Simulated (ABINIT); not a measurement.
# TlBr (Pm-3m): making up for missing bands, part 2 of 2

Can a closure trick stand in for empty bands in GW on TlBr (Pm-3m)?

ABINIT 10.8.3; PBE and many-body steps on it, plane waves. Known limits of the many-body steps: not at the basis limit; no spin-orbit coupling; coarse k mesh.

So far. Step 3 (Screening, 4×4×4 mesh, 281 bands, screening to 228.6 eV): Local fields lower ε∞ by 14 %. On a Γ-centred mesh this coarse the value itself is usually too large, while a short band sum pulls it down. Step 4 (281 bands): The gap on the mesh goes from 1.86 eV to 3.52 eV, a correction of +1.66 eV.

### Step 6. 42 bands

This step: G0W0 on PBE, plane waves, norm-conserving pseudopotentials.

File run.abi:

```
acell 3*1.0 Angstrom
rprim 
  3.980000000000 0.000000000000 0.000000000000
  0.000000000000 3.980000000000 0.000000000000
  0.000000000000 0.000000000000 3.980000000000
ntypat 2
znucl 81 35
natom 2
typat 1 2
xred 
  0.000000000000 0.000000000000 0.000000000000
  0.500000000000 0.500000000000 0.500000000000
pp_dirpath "pseudos"
pseudos "Tl.upf, Br.upf"
ecut 34
ngkpt 4 4 4
nshiftk 1
shiftk 0 0 0
kptopt 1
chksymbreak 0
istwfk *1
occopt 1
irdwfk 1
optdriver 4
nband 42
gwcalctyp 0
ecutsigx 34
symsigma 1
nkptgw 2
kptgw 
  0.5000000000 0.0000000000 0.0000000000
  0.0000000000 0.0000000000 0.0000000000
bdgw 
  17 22
  17 21
ecuteps 8.4
irdscr 1
ppmodel 1
indata_prefix "in"
outdata_prefix "out"
tmpdata_prefix "tmp"
```

Run with:

```console
$ OMP_NUM_THREADS=1 mpirun -n 4 abinit run.abi > log
```

What it wrote:

```text
.Version 10.8.3 of ABINIT. v10.8.2 released Aug 2026.

 Symmetries : space group Pm -3 m (#221); Bravais cP (primitive cubic)
[... echo of the input left out ...]
== DATASET  1 ==================================================================
-   mpi_nproc: 4, omp_nthreads: 1 (-1 if OMP is not activated)

--- !DatasetInfo
iteration_state: {dtset: 1, }
dimensions: {natom: 2, nkpt: 10, mband: 42, nsppol: 1, nspinor: 1, nspden: 1, mpw: 4068, }
cutoff_energies: {ecut:  34.0, pawecutdg:  -1.0, }
electrons: {nelect:   3.80000000E+01, charge:   0.00000000E+00, occopt:   1.00000000E+00, tsmear:   1.00000000E-02, }

 SIGMA: Calculation of the GW corrections

 Based on a program developped by R.W. Godby, V. Olevano, G. Onida, and L. Reining.
 Incorporated in ABINIT by V. Olevano, G.-M. Rignanese, and M. Torrent.
.Using double precision arithmetic ; gwpc =  8

[... cell and pseudopotentials left out ...]
--------------------------------------------------------------------------------

 ==== K-mesh for the wavefunctions ====
 Number of points in the irreducible wedge :    10
[... list of points left out ...]
 Together with 48 symmetry operations and time-reversal symmetry
 yields    64 points in the full Brillouin Zone.

 ==== Q-mesh for screening function ====
 Number of points in the irreducible wedge :    10
[... list of points left out ...]
 Together with 48 symmetry operations and time-reversal symmetry
 yields    64 points in the full Brillouin Zone.

 vcoul_init : cutoff-mode = AUXILIARY_FUNCTION
 q-points for optical limit:   1
     1)      0.000010    0.000020    0.000030
 setmesh: FFT mesh size selected  =    40x   40x   40
          total number of points  =        64000

 Number of electrons calculated from density =   38.0000; Expected =   38.0000
[...]
number of omega for Sigma on real axis              0
 max omega for Sigma on real axis  [eV]           0.00
 zcut for avoiding poles [eV]                     0.10

 EPSILON^-1 parameters (SCR file):
 dimension of the eps^-1 matrix on file            485
 dimension of the eps^-1 matrix used               485
 number of plane-waves for wavefunctions          3959
 number of bands                                    42
 number of q-points in IBZ                          10
 number of frequencies                               2
 number of real frequencies                          1
 number of imag frequencies                          1

 matrix elements of self-energy operator (all in [eV])

 Perturbative Calculation

--- !SelfEnergy_ee
iteration_state: {dtset: 1, }
kpoint     : [   0.500,    0.000,    0.000, ]
spin       : 1
KS_gap     :    1.862
QP_gap     :    3.273
Delta_QP_KS:    1.411
data: !SigmaeeData |
     Band     E0 <VxcDFT>   SigX SigC(E0)      Z dSigC/dE  Sig(E)    E-E0       E
       17   3.024 -14.779 -19.802   3.441   0.788  -0.269 -16.025  -1.247   1.777
       18   3.024 -14.779 -19.802   3.441   0.788  -0.269 -16.025  -1.247   1.777
       19   3.826 -14.940 -18.381   2.420   0.805  -0.242 -15.763  -0.823   3.003
[...]
--- !SelfEnergy_ee
iteration_state: {dtset: 1, }
kpoint     : [   0.000,    0.000,    0.000, ]
spin       : 1
KS_gap     :    8.321
QP_gap     :   10.298
Delta_QP_KS:    1.977
data: !SigmaeeData |
     Band     E0 <VxcDFT>   SigX SigC(E0)      Z dSigC/dE  Sig(E)    E-E0       E
[...]
20  10.846  -8.544  -4.214  -3.428   0.830  -0.205  -7.795   0.749  11.595
       21  10.846  -8.544  -4.214  -3.428   0.830  -0.205  -7.795   0.749  11.595

== END DATASET(S) ==============================================================
================================================================================

 -outvars: echo values of variables after computation  --------
           etotal      0.0000000000E+00
            nband          42
             nkpt          10
          spgroup         221
 [... the other variables as echoed above ...]

 Calculation completed.
```

Wall time 23 s (4 MPI ranks of Arm Neoverse V1, shared host); peak memory 1.2 GiB; 90 s of CPU time.

Numbers from this step:

| Item | Value |
| --- | --- |
| G0W0 gap on the points computed | 3.273 eV |
| starting gap on the mesh | 1.862 eV |
| k of the valence top | 0.5, 0, 0 |
| k of the conduction bottom | 0.5, 0, 0 |
| Z at the valence top | 0.805 |
| Z at the conduction bottom | 0.833 |
| least direct G0W0 gap on the computed points | 3.273 eV |

Against G0W0 in ABINIT (4×4×4 mesh, 281 bands, screening to 228.6 eV, Godby-Needs plasmon pole), the gap moves by −0.248 eV.

### Step 7. Screening, 4×4×4 mesh, 42 bands, screening to 228.6 eV

This step: RPA screening on PBE, plane waves, norm-conserving pseudopotentials.

Changes to run.abi since step 6:

```diff
@@ -23,17 +23,10 @@
 irdwfk 1
-optdriver 4
+optdriver 3
 nband 42
-gwcalctyp 0
-ecutsigx 34
-symsigma 1
-nkptgw 2
-kptgw 
-  0.5000000000 0.0000000000 0.0000000000
-  0.0000000000 0.0000000000 0.0000000000
-bdgw 
-  17 22
-  17 21
 ecuteps 8.4
-irdscr 1
-ppmodel 1
+inclvkb 2
+awtr 1
+symchi 1
+gwcomp 1
+gwencomp 1.5
 indata_prefix "in"
```

What it wrote:

```text
.Version 10.8.3 of ABINIT. v10.8.2 released Aug 2026.

 Symmetries : space group Pm -3 m (#221); Bravais cP (primitive cubic)
[... echo of the input left out ...]
== DATASET  1 ==================================================================
-   mpi_nproc: 4, omp_nthreads: 1 (-1 if OMP is not activated)

--- !DatasetInfo
iteration_state: {dtset: 1, }
dimensions: {natom: 2, nkpt: 10, mband: 42, nsppol: 1, nspinor: 1, nspden: 1, mpw: 4068, }
cutoff_energies: {ecut:  34.0, pawecutdg:  -1.0, }
[...]
--------------------------------------------------------------------------------
[... chi0 elements left out ...]
 For q-point:  0.000010 0.000020 0.000030
  dielectric constant =   6.5768
  dielectric constant without local fields =   7.4418

  Average fulfillment of the sum rule on Im[epsilon] for q-point    1 :    123.34  [%]
[... wings left out ...]
  q-point number  2        q = ( 0.250000, 0.000000, 0.000000) [r.l.u.]
--------------------------------------------------------------------------------
[... chi0 elements left out ...]
  Average fulfillment of the sum rule on Im[epsilon] for q-point    2 :    139.32  [%]

 [... 8 further q-points ...]
```

Wall time 2.1 min (4 MPI ranks); peak memory 0.98 GiB; 8.5 min of CPU time.

This step gave:

```yaml
eps_infinity_with_local_fields_on_this_mesh_along_the_program_s_q_direction: 6.577
the_same_without_local_fields: 7.442
plasma_frequency: 28.83 eV
plane_waves_in_the_screening_matrix: 485
```

### Step 8. 42 bands, completed

This step: G0W0 on PBE, plane waves, norm-conserving pseudopotentials.

Changes to run.abi since step 7:

```diff
@@ -23,8 +23,17 @@
 irdwfk 1
-optdriver 3
+optdriver 4
 nband 42
+gwcalctyp 0
+ecutsigx 34
+symsigma 1
+nkptgw 2
+kptgw 
+  0.5000000000 0.0000000000 0.0000000000
+  0.0000000000 0.0000000000 0.0000000000
+bdgw 
+  17 22
+  17 21
 ecuteps 8.4
-inclvkb 2
-awtr 1
-symchi 1
+irdscr 1
+ppmodel 1
 gwcomp 1
```

What it wrote:

```text
.Version 10.8.3 of ABINIT. v10.8.2 released Aug 2026.

 Symmetries : space group Pm -3 m (#221); Bravais cP (primitive cubic)
[... echo of the input left out ...]
== DATASET  1 ==================================================================
-   mpi_nproc: 4, omp_nthreads: 1 (-1 if OMP is not activated)

--- !DatasetInfo
iteration_state: {dtset: 1, }
dimensions: {natom: 2, nkpt: 10, mband: 42, nsppol: 1, nspinor: 1, nspden: 1, mpw: 4068, }
cutoff_energies: {ecut:  34.0, pawecutdg:  -1.0, }
[...]
Band     E0 <VxcDFT>   SigX SigC(E0)      Z dSigC/dE  Sig(E)    E-E0       E
[...]
20  10.846  -8.544  -4.214  -4.167   0.832  -0.202  -8.408   0.136  10.981
       21  10.846  -8.544  -4.214  -4.167   0.832  -0.202  -8.408   0.136  10.981

== END DATASET(S) ==============================================================
================================================================================

 -outvars: echo values of variables after computation  --------
           etotal      0.0000000000E+00
            nband          42
             nkpt          10
          spgroup         221
 [... the other variables as echoed above ...]

 Calculation completed.
```

The job ended after 24 s (4 MPI ranks; peak memory 1.2 GiB).

Numbers from this step:

- G0W0 gap on the points computed: 3.68 eV
- starting gap on the mesh: 1.862 eV
- k of the valence top: 0.5, 0, 0
- k of the conduction bottom: 0.5, 0, 0
- least direct G0W0 gap on the computed points: 3.68 eV

Against G0W0 in ABINIT (4×4×4 mesh, 281 bands, screening to 228.6 eV, Godby-Needs plasmon pole), the gap moves by +0.159 eV.

### Step 9. Screening, 4×4×4 mesh, 111 bands, screening to 228.6 eV

This step: RPA screening on PBE, plane waves, norm-conserving pseudopotentials.

Changes to run.abi since step 8:

```diff
@@ -23,19 +23,8 @@
 irdwfk 1
-optdriver 4
-nband 42
-gwcalctyp 0
-ecutsigx 34
-symsigma 1
-nkptgw 2
-kptgw 
-  0.5000000000 0.0000000000 0.0000000000
-  0.0000000000 0.0000000000 0.0000000000
-bdgw 
-  17 22
-  17 21
+optdriver 3
+nband 111
 ecuteps 8.4
-irdscr 1
-ppmodel 1
-gwcomp 1
-gwencomp 1.5
+inclvkb 2
+awtr 1
+symchi 1
 indata_prefix "in"
```

What it wrote:

```text
.Version 10.8.3 of ABINIT. v10.8.2 released Aug 2026.

 Symmetries : space group Pm -3 m (#221); Bravais cP (primitive cubic)
[... echo of the input left out ...]
== DATASET  1 ==================================================================
-   mpi_nproc: 4, omp_nthreads: 1 (-1 if OMP is not activated)

--- !DatasetInfo
iteration_state: {dtset: 1, }
dimensions: {natom: 2, nkpt: 10, mband: 111, nsppol: 1, nspinor: 1, nspden: 1, mpw: 4068, }
cutoff_energies: {ecut:  34.0, pawecutdg:  -1.0, }
[...]
--------------------------------------------------------------------------------
[... chi0 elements left out ...]
 For q-point:  0.000010 0.000020 0.000030
  dielectric constant =   6.5179
  dielectric constant without local fields =   7.5398

  Average fulfillment of the sum rule on Im[epsilon] for q-point    1 :     60.61  [%]
[... wings left out ...]
  q-point number  2        q = ( 0.250000, 0.000000, 0.000000) [r.l.u.]
--------------------------------------------------------------------------------
[... chi0 elements left out ...]
  Average fulfillment of the sum rule on Im[epsilon] for q-point    2 :     74.36  [%]

 [... 8 further q-points ...]
```

It took 1.9 min on 4 MPI ranks; peak memory 1.2 GiB; 7.5 min of CPU time.

Numbers from this step:

```yaml
eps_infinity_with_local_fields_on_this_mesh_along_the_program_s_q_direction: 6.518
the_same_without_local_fields: 7.540
plasma_frequency: 28.83 eV
plane_waves_in_the_screening_matrix: 485
```

### Step 10. 111 bands

This step: G0W0 on PBE, plane waves, norm-conserving pseudopotentials.

Changes to run.abi since step 9:

```diff
@@ -23,8 +23,17 @@
 irdwfk 1
-optdriver 3
+optdriver 4
 nband 111
+gwcalctyp 0
+ecutsigx 34
+symsigma 1
+nkptgw 2
+kptgw 
+  0.5000000000 0.0000000000 0.0000000000
+  0.0000000000 0.0000000000 0.0000000000
+bdgw 
+  17 22
+  17 21
 ecuteps 8.4
-inclvkb 2
-awtr 1
-symchi 1
+irdscr 1
+ppmodel 1
 indata_prefix "in"
```

What it wrote:

```text
.Version 10.8.3 of ABINIT. v10.8.2 released Aug 2026.

 Symmetries : space group Pm -3 m (#221); Bravais cP (primitive cubic)
[... echo of the input left out ...]
== DATASET  1 ==================================================================
-   mpi_nproc: 4, omp_nthreads: 1 (-1 if OMP is not activated)

--- !DatasetInfo
iteration_state: {dtset: 1, }
dimensions: {natom: 2, nkpt: 10, mband: 111, nsppol: 1, nspinor: 1, nspden: 1, mpw: 4068, }
cutoff_energies: {ecut:  34.0, pawecutdg:  -1.0, }
[...]
Band     E0 <VxcDFT>   SigX SigC(E0)      Z dSigC/dE  Sig(E)    E-E0       E
[...]
20  10.846  -8.544  -4.214  -3.961   0.828  -0.207  -8.238   0.306  11.152
       21  10.846  -8.544  -4.214  -3.961   0.828  -0.207  -8.238   0.306  11.152

== END DATASET(S) ==============================================================
================================================================================

 -outvars: echo values of variables after computation  --------
           etotal      0.0000000000E+00
            nband         111
             nkpt          10
          spgroup         221
 [... the other variables as echoed above ...]

 Calculation completed.
```

Run time: 52 s. Hardware: 4 MPI ranks; peak memory 1.5 GiB.

Numbers from this step:

* G0W0 gap on the points computed: 3.414 eV
* starting gap on the mesh: 1.862 eV
* k of the valence top: 0.5, 0, 0
* k of the conduction bottom: 0.5, 0, 0
* least direct G0W0 gap on the computed points: 3.414 eV

Against G0W0 in ABINIT (4×4×4 mesh, 281 bands, screening to 228.6 eV, Godby-Needs plasmon pole), the gap moves by −0.107 eV.

### Step 11. Screening, 4×4×4 mesh, 111 bands, screening to 228.6 eV

This step: RPA screening on PBE, plane waves, norm-conserving pseudopotentials.

Changes to run.abi since step 10:

```diff
@@ -23,17 +23,10 @@
 irdwfk 1
-optdriver 4
+optdriver 3
 nband 111
-gwcalctyp 0
-ecutsigx 34
-symsigma 1
-nkptgw 2
-kptgw 
-  0.5000000000 0.0000000000 0.0000000000
-  0.0000000000 0.0000000000 0.0000000000
-bdgw 
-  17 22
-  17 21
 ecuteps 8.4
-irdscr 1
-ppmodel 1
+inclvkb 2
+awtr 1
+symchi 1
+gwcomp 1
+gwencomp 3
 indata_prefix "in"
```

What it wrote:

```text
.Version 10.8.3 of ABINIT. v10.8.2 released Aug 2026.

 Symmetries : space group Pm -3 m (#221); Bravais cP (primitive cubic)
[... echo of the input left out ...]
== DATASET  1 ==================================================================
-   mpi_nproc: 4, omp_nthreads: 1 (-1 if OMP is not activated)

--- !DatasetInfo
iteration_state: {dtset: 1, }
dimensions: {natom: 2, nkpt: 10, mband: 111, nsppol: 1, nspinor: 1, nspden: 1, mpw: 4068, }
cutoff_energies: {ecut:  34.0, pawecutdg:  -1.0, }
[...]
--------------------------------------------------------------------------------
[... chi0 elements left out ...]
 For q-point:  0.000010 0.000020 0.000030
  dielectric constant =   6.5263
  dielectric constant without local fields =   7.5398

  Average fulfillment of the sum rule on Im[epsilon] for q-point    1 :    149.25  [%]
[... wings left out ...]
  q-point number  2        q = ( 0.250000, 0.000000, 0.000000) [r.l.u.]
--------------------------------------------------------------------------------
[... chi0 elements left out ...]
  Average fulfillment of the sum rule on Im[epsilon] for q-point    2 :    158.47  [%]

 [... 8 further q-points ...]
```

Wall time 3.6 min (4 MPI ranks); peak memory 1.3 GiB.

Numbers from this step:

```
ε∞ with local fields, on this mesh, along the program's q direction : 6.526
the same without local fields                                       : 7.540
plasma frequency                                                    : 28.83 eV
plane waves in the screening matrix                                 : 485
```

### Step 12. 111 bands, completed

This step: G0W0 on PBE, plane waves, norm-conserving pseudopotentials.

Changes to run.abi since step 11:

```diff
@@ -23,8 +23,17 @@
 irdwfk 1
-optdriver 3
+optdriver 4
 nband 111
+gwcalctyp 0
+ecutsigx 34
+symsigma 1
+nkptgw 2
+kptgw 
+  0.5000000000 0.0000000000 0.0000000000
+  0.0000000000 0.0000000000 0.0000000000
+bdgw 
+  17 22
+  17 21
 ecuteps 8.4
-inclvkb 2
-awtr 1
-symchi 1
+irdscr 1
+ppmodel 1
 gwcomp 1
```

What it wrote:

```text
.Version 10.8.3 of ABINIT. v10.8.2 released Aug 2026.

 Symmetries : space group Pm -3 m (#221); Bravais cP (primitive cubic)
[... echo of the input left out ...]
== DATASET  1 ==================================================================
-   mpi_nproc: 4, omp_nthreads: 1 (-1 if OMP is not activated)

--- !DatasetInfo
iteration_state: {dtset: 1, }
dimensions: {natom: 2, nkpt: 10, mband: 111, nsppol: 1, nspinor: 1, nspden: 1, mpw: 4068, }
cutoff_energies: {ecut:  34.0, pawecutdg:  -1.0, }
[...]
Band     E0 <VxcDFT>   SigX SigC(E0)      Z dSigC/dE  Sig(E)    E-E0       E
[...]
20  10.846  -8.544  -4.214  -4.169   0.829  -0.206  -8.411   0.133  10.979
       21  10.846  -8.544  -4.214  -4.169   0.829  -0.206  -8.411   0.133  10.979

== END DATASET(S) ==============================================================
================================================================================

 -outvars: echo values of variables after computation  --------
           etotal      0.0000000000E+00
            nband         111
             nkpt          10
          spgroup         221
 [... the other variables as echoed above ...]

 Calculation completed.
```

Elapsed: 57 s, on 4 MPI ranks; peak memory 1.5 GiB; 3.8 min of CPU time.

This step gave:

* G0W0 gap on the points computed: 3.563 eV
* starting gap on the mesh: 1.862 eV
* k of the valence top: 0.5, 0, 0
* k of the conduction bottom: 0.5, 0, 0
* least direct G0W0 gap on the computed points: 3.563 eV

Against G0W0 in ABINIT (4×4×4 mesh, 281 bands, screening to 228.6 eV, Godby-Needs plasmon pole), the gap moves by +0.042 eV.

### Step 13. Side by side

Times are wall times on 4 MPI ranks of Arm Neoverse V1, shared host, good to a factor of about two. A run's time includes the screening step that it read.

```csv
run,mesh,bands,screening cutoff (eV),DFT gap (eV),gap on the mesh (eV),direct (eV),ε∞ used,time
281 bands,4×4×4,281,228.6,1.862,3.521,3.521,6.53,8.2 min
42 bands,4×4×4,42,228.6,1.862,3.273,3.273,6.49,57 s
"42 bands, completed",4×4×4,42,228.6,1.862,3.680,3.680,6.58,2.5 min
111 bands,4×4×4,111,228.6,1.862,3.414,3.414,6.52,2.8 min
"111 bands, completed",4×4×4,111,228.6,1.862,3.563,3.563,6.53,4.5 min
```

### Step 14. Outcome

| Quantity | Value |
| --- | --- |
| 281 bands | 3.521 eV |
| 42 bands | 3.273 eV |
| 42 bands, completed | 3.680 eV |
| 111 bands | 3.414 eV |
| 111 bands, completed | 3.563 eV |

In words: 42 bands: −0.248 eV against 281 bands. 42 bands, completed: +0.159 eV against 281 bands. 111 bands: −0.107 eV against 281 bands. 111 bands, completed: +0.042 eV against 281 bands. The row with most bands is itself short of the limit, so it is no exact reference, and agreement of a truncated run with it can be a cancellation between the edges. In the G0W0 runs levels were corrected at 2 k points alone, so a gap called «on the mesh» is the least over those, and an edge elsewhere would be missed. The 4×4×4 mesh is coarse for this cell, which bears on the long-range parts of exchange and screening. Where an edge is built on 6p states of lead, bismuth or thallium, scalar-relativistic gaps usually stand too wide, by a few tenths to over one eV. The many-body steps are scalar-relativistic: spin-orbit coupling is not in them.

[Paths, hosts, dates, memory and timing lines, banners, echoed tables and standing remarks are left out of the program output.]

[Logs are printed without paths, hosts, clocks, repeated set-up lines and the standing remarks that a program may print on its own settings, such as how far it seeks lower states.]

[Runs of the session that timed out or met a known fault of the program may be left out.]

[Hosts, paths, dates, database ids (printed as entryN), source tags and the programs' standing remarks are cut or masked in the printed files.]

[G0W0 gaps are taken among the corrected bands and points alone; a level outside them can change the order at an edge.]

[Where the unnamed code stands beside ABINIT at settings called matched, ABINIT's density can come from a denser mesh and the files from another edition; pairs whose starting gaps differed by over 0.03 eV were left out, so agreement reads better than it is.]
